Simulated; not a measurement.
# Al2Pt with a Pt vacancy: unfolded bands, part 3 of 3

Wanted: the spectral function A(k,E) of Al2Pt with a Pt vacancy along the parent's path. Spin–orbit coupling is left out of the bands throughout.

DFT, PBE, plane-wave PAW, default files, scalar-relativistic.

So far. Step 2 (The host crystal): At the Fermi level the DOS is 1.21 states/eV a cell, and on the broadened curves Al 3p holds 67 % of the total there.

The database entry behind the starting cell differs from later determinations by our own check (0.1 to 0.3 % short, probably kX units), so it need not match the best structure at ambient conditions.

## 4. Effective bands (continued)

This run's widths, added to any smearing of the DOS itself: Gaussian 0.45 eV, Lorentzian 0.2 eV plus 0.05 an eV of depth. Table of intensity by binding energy, zero at the Fermi level; values in % of the maximum within 13 eV:

```csv
binding energy (eV),21.2 eV,100 eV,1486.7 eV,5950 eV,8047.8 eV
-1.0,0.842,1.04,0.854,0.846,0.855
-0.5,1.41,1.93,1.43,1.41,1.43
0.0,5.29,8.64,5.37,5.23,5.33
0.5,8.07,12.8,8.16,7.94,8.06
1.0,9.86,15.4,10.1,9.83,10.0
1.5,10.3,15.0,10.6,10.5,10.7
2.0,12.6,16.4,12.9,12.9,13.1
2.5,17.7,20.6,18.1,18.1,18.4
3.0,35.0,37.0,35.3,35.3,35.6
3.5,86.9,87.1,86.9,86.9,87.0
4.0,90.5,90.9,90.5,90.4,90.4
4.5,80.8,82.6,80.8,80.5,80.4
5.0,63.1,66.0,63.2,62.6,62.5
5.5,39.5,43.8,40.2,39.5,39.5
6.0,33.2,39.0,34.4,33.5,33.7
6.5,14.6,18.3,15.5,15.2,15.5
7.0,7.67,10.8,8.47,8.65,9.14
7.5,5.48,8.73,6.40,6.80,7.45
8.0,3.92,6.90,4.82,5.29,5.96
8.5,2.64,5.05,3.42,3.87,4.47
9.0,1.87,3.72,2.53,2.95,3.47
9.5,1.38,2.69,1.90,2.25,2.67
10.0,0.958,1.68,1.27,1.48,1.72
10.5,0.659,0.987,0.788,0.869,0.968
11.0,0.506,0.687,0.570,0.605,0.652
11.5,-,0.538,0.456,0.475,0.504
```

Maxima picked by a test of local sharpness, so broad peaks and shoulders can be missing; peaks within 0.45 eV of a curve's cut are left out. Valence peaks, by row:

```
photon energy (eV)  binding energy (eV)  height (% of the maximum within 13 eV)  main shell  its share (%)
              21.2                 4.55                                   80.98       Pt 5d          98.89
              21.2                 3.75                                     100       Pt 5d          99.05
               100                 4.55                                   82.88       Pt 5d          92.78
               100                 3.75                                     100       Pt 5d           95.1
               100                 1.15                                   15.94       Pt 5d          54.93
              1487                 4.55                                   80.93       Pt 5d           98.3
              1487                 3.75                                     100       Pt 5d           98.4
              5950                 4.55                                   80.61       Pt 5d          98.14
              5950                 3.75                                     100       Pt 5d          97.84
              8048                 4.55                                   80.47       Pt 5d          97.63
              8048                 3.75                                     100       Pt 5d          97.17
```

Shapes are the site's partial DOS without matrix elements, which overweights lines from ligand s bands. Intensity against emission energy less the core level's binding energy, zero at the Fermi level; read off at these points; values in % of the unpolarised maximum:

| emission energy less the core level's binding energy (eV) | Pt L-beta5 | Al K-beta | Al L2,3 |
| --- | --- | --- | --- |
| -11.50 | 15.0 | 1.86 | 0.792 |
| -11.00 | 17.1 | 2.48 | 1.22 |
| -10.50 | 19.5 | 3.66 | 2.44 |
| -10.00 | 22.5 | 6.37 | 7.52 |
| -9.50 | 26.2 | 11.4 | 14.3 |
| -9.00 | 30.6 | 17.6 | 17.3 |
| -8.50 | 36.0 | 24.4 | 21.2 |
| -8.00 | 42.4 | 31.6 | 25.4 |
| -7.50 | 50.0 | 35.3 | 29.1 |
| -7.00 | 58.8 | 34.6 | 26.9 |
| -6.50 | 68.4 | 39.1 | 36.1 |
| -6.00 | 78.4 | 59.1 | 95.6 |
| -5.50 | 87.6 | 61.9 | 43.6 |
| -5.00 | 95.0 | 79.3 | 19.0 |
| -4.78 | 97.3 | 85.9 | 13.7 |
| -4.50 | 99.3 | 80.7 | 12.3 |
| -4.18 | 100.0 | 68.5 | 11.1 |
| -4.00 | 99.6 | 65.3 | 12.3 |
| -3.50 | 95.8 | 56.1 | 17.6 |
| -3.00 | 88.6 | 49.8 | 19.6 |
| -2.50 | 79.4 | 54.1 | 14.9 |
| -2.00 | 69.7 | 66.7 | 18.4 |
| -1.50 | 60.3 | 81.4 | 15.2 |
| -1.08 | 53.2 | 99.9 | 18.9 |
| -1.00 | 51.9 | 98.6 | 17.5 |
| -0.50 | 44.4 | 84.3 | 9.21 |
| 0.00 | 38.0 | 60.2 | 10.9 |
| 0.50 | 32.4 | 14.4 | 0.388 |
| 1.00 | 27.7 | 6.57 | 0.285 |

Sums over each group's atoms; left-over states aren't shared out by site. Site centres, by row:

```csv
group,element,shell,occupied states,centre of occupied part (eV),centre up to the window's top (eV)
Pt1,Pt,6s,4.903,-5.935,-3.952
Pt1,Pt,5d,54.42,-4.178,-3.86
Pt6,Pt,6s,0.8365,-5.843,-4.083
Pt6,Pt,5d,9.063,-4.211,-3.904
Al8,Al,3s,7.43,-5.548,-2.562
Al8,Al,3p,16.03,-3.843,-1.987
Al10,Al,3s,7.557,-5.406,-2.313
Al10,Al,3p,16.17,-3.566,-1.561
```

Table of broadened DOS, unweighted empty DOS by E, zero at the Fermi level; read off at these points:

E (eV), broadened DOS, unweighted empty DOS (states/eV/cell) and a bar:
```
    -0.93        0.0 
    -0.82        0.0 
    -0.72        0.0 
    -0.53        0.1 
    -0.42        0.3 #
    -0.33        0.7 #
    -0.23        1.5 ###
    -0.12        2.7 #####
    -0.03        4.3 #########
     0.07        5.9 ############
     0.17        7.4 ###############
     0.28        8.4 #################
     0.38        8.9 ##################
     0.47        8.9 ##################
     0.57        8.5 #################
     0.78        6.8 ##############
     0.88        6.1 ############
     0.97        5.8 ############
     1.07        6.0 ############
     1.18        6.4 #############
     1.38        6.5 #############
     1.48        5.8 ############
     1.57        4.8 ##########
     1.68        3.9 ########
     1.77        3.5 #######
     1.98        4.0 ########
     2.08        4.6 #########
     2.17        5.3 ###########
     2.27        6.0 ############
     2.38        6.3 #############
     2.48        6.1 ############
     2.67        4.5 #########
     2.77        4.0 ########
     2.88        4.3 #########
     2.98        5.6 ###########
     3.08        7.9 ################
     3.27       13.1 ##########################
     3.38       14.6 #############################
     3.48       15.0 ##############################
```

ELF in the ac plane at fractional y = 0.500, through the centre, with atoms of Pt within 0.45 Å of it. It is the smooth field of the valence electrons, not physical close to the nuclei.

Ten even steps from '0' (0.15) to '9' (0.72), each cell a mean:
```
97358997420002589974489
64479886421125788974478
34775676533357756864344
56643687655688534664444
66556998778999645666666
66789999779999876666766
66678996479977666654466
43346873488543446742565
44335864674344346745763
77535766644687446666645
99635666447998446665458
98445665358996346664479
85456665368874466664479
44675675346534765764356
45743575333357744874333
56533665555689636986555
66656666788998669998876
66776665689998789997666
55555663479876678863466
33335764577644567744664
56535887765322357778744
88635899752001358998447
98536998631001369995369
```
Columns run along a (8.4 Å), rows up along c (8.4 Å). Atoms in or near the plane, at fractional coordinates: Pt at (0.50, 0.50), Pt at (0.00, 0.00), Pt at (0.00, 0.50).

Electrostatic potential energy in the ac plane at fractional y = 0.500, through the centre, with atoms of Pt within 0.45 Å of it. With pseudopotentials it is smooth inside the atoms' cores, unlike the true potential.

Ten even steps from '0' (-67 eV) to '9' (14 eV), each cell a mean:
```
03799999999999999999610
37998899999999998998631
89988899999999888899866
99887899999999878899989
99888899999998888999999
99889999889999889998899
99999998889999999988889
98899987889998999887899
76689988899866799888898
21479989997312689989985
00489999973001699999851
01699999850003899999720
15899999840037999998620
68988899854479988899744
99988899988899888899888
99888899999998878999999
99888999999998888999999
99999998889999999998889
99999988789999999987889
87889987889999999888899
43589988899999999888997
00379999999999999999973
00489999999999999999830
```
Columns run along a (8.4 Å; values clipped at the 3rd and 97th percentile), rows up along c (8.4 Å). Atoms in or near the plane, at fractional coordinates: Pt at (0.50, 0.50), Pt at (0.00, 0.00), Pt at (0.00, 0.50).

Valence density in the ac plane at fractional y = 0.500, through the centre, with atoms of Pt within 0.45 Å of it. It is the smooth field of the valence electrons, not physical close to the nuclei.

Ten steps, logarithmic in the rise over the least value, from '_' (0 e/Å³) to '@' (12 e/Å³), each cell a mean:
```
@@##++::::......______________......::--++%%@@
##++--::........____________......::::--++##%%
==--::..........__________........::::--==++++
::::............________............::::------
......................................::::::::
......::::................::::................
::::::::::::..........::::::::::..............
::------::::........::::------::::........::::
++**++--::::......::--==++++==--::......::::--
%%%%##==::::....::--++##%%##++--::....::::==**
@@@@##==::....::::++##@@@@%%++--::....::--**%%
@@%%**--::....::--**@@@@@@##==::....::::++%%@@
%%**==::....::::==##%%@@##++--::....::--++%%@@
**==::::....::::==**##**++--::......::--++**##
--::::......::::--====--::::......::::----====
::............::::::::::::........::::::::::::
................::::::..............::::::::..
..::::::......................................
::::::::::................__................::
--====--::::..........__________..........::::
**##**==::::........____________........::--++
@@@@##==::::......______________......::--++##
@@@@**--::::....________________....::::==##@@
```
Columns run along a (8.4 Å), rows up along c (8.4 Å). Atoms in or near the plane, at fractional coordinates: Pt at (0.50, 0.50), Pt at (0.00, 0.00), Pt at (0.00, 0.50).

The spectra weight each projected shell by its atomic cross section (Dirac–Hartree–Slater) and angular factor, for linear light with the analyser at 0° from the polarisation. Broadening, on top of any smearing of the DOS itself: a Gaussian of 0.45 eV and a Lorentzian of 0.2 eV plus 0.05 times the binding energy (full widths), Fermi edge at 300 K. Curves are cut 10 eV under the photon energy, above any shell that the free atom's threshold puts out of reach, or at the lower edge of the window: 11.2 eV at 21.2 eV, 11.9 eV at 100 eV, 11.9 eV at 1486.7 eV, 11.9 eV at 5950 eV and 11.9 eV at 8047.8 eV. A star in tables and legends marks shells that hold the states left over by the projection (1.0 % of the filled ones), a stand-in for orbitals that the files don't project on. Dipole terms alone, which is rough above 3 keV; no background, satellites or final-state effects.

Share of each shell in the spectrum's area (%), by photon energy:

```
shell  21.2 eV  100 eV  1486.7 eV  5950 eV  8047.8 eV
Al 3s      2.9     7.3        4.5      3.4        3.7
Al 3p      0.7    10.1        0.7      0.1        0.1
Pt 6s      0.2     0.4        1.3      3.2        4.5
Pt 5d     95.8    82.2       93.5     93.1       91.5
```

States with weight above 0.08 nearest the zero at Γ of the zone, within the window kept, -9.0 to 3.8 eV (levels that the program groups as degenerate share a row):

```
E (eV)  weight, total
 -5.99           0.08
 -5.03           2.38
 -4.45           0.21
 -3.73           1.63
  2.20           0.15
  2.99           0.99
```

States with weight above 0.08 nearest the zero at X of the zone, within the window kept, -9.0 to 3.8 eV (levels that the program groups as degenerate share a row):

```csv
E (eV),"weight, total"
-3.65,0.13
-3.50,0.47
-3.33,0.58
-3.28,0.33
-2.28,0.20
-1.64,1.00
-1.44,0.98
2.20,0.76
2.68,0.55
3.51,0.32
```

The largest force component on a free atom is 0.007 eV/Å, so the atoms are at rest for these settings too. At the Fermi level the DOS is 11.51 states/eV a cell, and on the broadened curves Al 3p holds 64 % of the total there.

## 5. Summary of results

```yaml
least_gap_of_the_main_run_on_its_meshes_and_path: under 0.05 eV or none
weight_of_the_stored_levels_near_the_edges_6_ev_each_way_at_most_held_by_levels_of_under_half_a_state: 44 %, in 23.3 levels a point
strongest_listed_peak_within_13_ev_of_the_zero_at_1486p7_ev: 3.8 eV binding, mostly Pt 5d
strongest_listed_peak_within_13_ev_of_the_zero_at_21p2_ev: 3.8 eV binding, mostly Pt 5d
pt_5d_centre_of_the_filled_part: -4.18 eV (9.1 states an atom)
```

In Al2Pt with a Pt vacancy, 29 % of the unfolded weight of the stored levels near the edges (6 eV each way at most) lies in levels of weight 0.8 or more, which follow one band of the small cell, and 44 % in levels under 0.5 (counting the strongest levels, 40 or so a point); close or degenerate levels can share a band's weight without a visible splitting, and the cell has no clear gap on its mesh. At 21.2 eV the valence spectrum has its highest listed peaks within 10.8 eV at 3.8 eV (Pt 5d) and 4.5 eV (Pt 5d). At 1486.7 eV the valence spectrum has its highest listed peaks within 11.5 eV at 3.8 eV (Pt 5d) and 4.5 eV (Pt 5d). The shell named is the one with most of the intensity, cross sections included, not always the one with most states there. Spin–orbit coupling is left out, which matters for the heavy atoms here. Point labels of the unfolded spectra are those of the small cell's ideal zone; band tables of other cells use their own zones, and a strained cell shifts the points a little. One cell of 23 atoms and one direction of each star were sampled; over many such cells the split levels would merge into broadened bands.

What the underlying runs cost (PBE, cutoff 420 eV), all on 4 threads of AMD EPYC 7B13 (Zen 3), shared host:

| run | formula | atoms | k-mesh | dense mesh | wall time |
| --- | --- | --- | --- | --- | --- |
| SCF, bands and DOS | Al2Pt | 3 | 12×12×12 | 16×16×16 | 3.8 s |
| relaxation of atoms | Al16Pt7 | 23 | 4×4×4 | – | 8.2 s |
| SCF, states at listed k-points and DOS | Al16Pt7 | 23 | 4×4×4 | – | 29 s |

[Logs are printed without paths, hosts, clocks, repeated set-up lines and the standing remarks that a program may print on its own settings, such as how far it seeks lower states.]

[Hosts, paths, dates, database ids (printed as entryN), source tags and the programs' standing remarks are cut or masked in the printed files.]

[Maps of the electrostatic potential energy from the program leave out the sawtooth potential of an applied field or a dipole correction, so their vacuum need not be flat; work functions include it.]
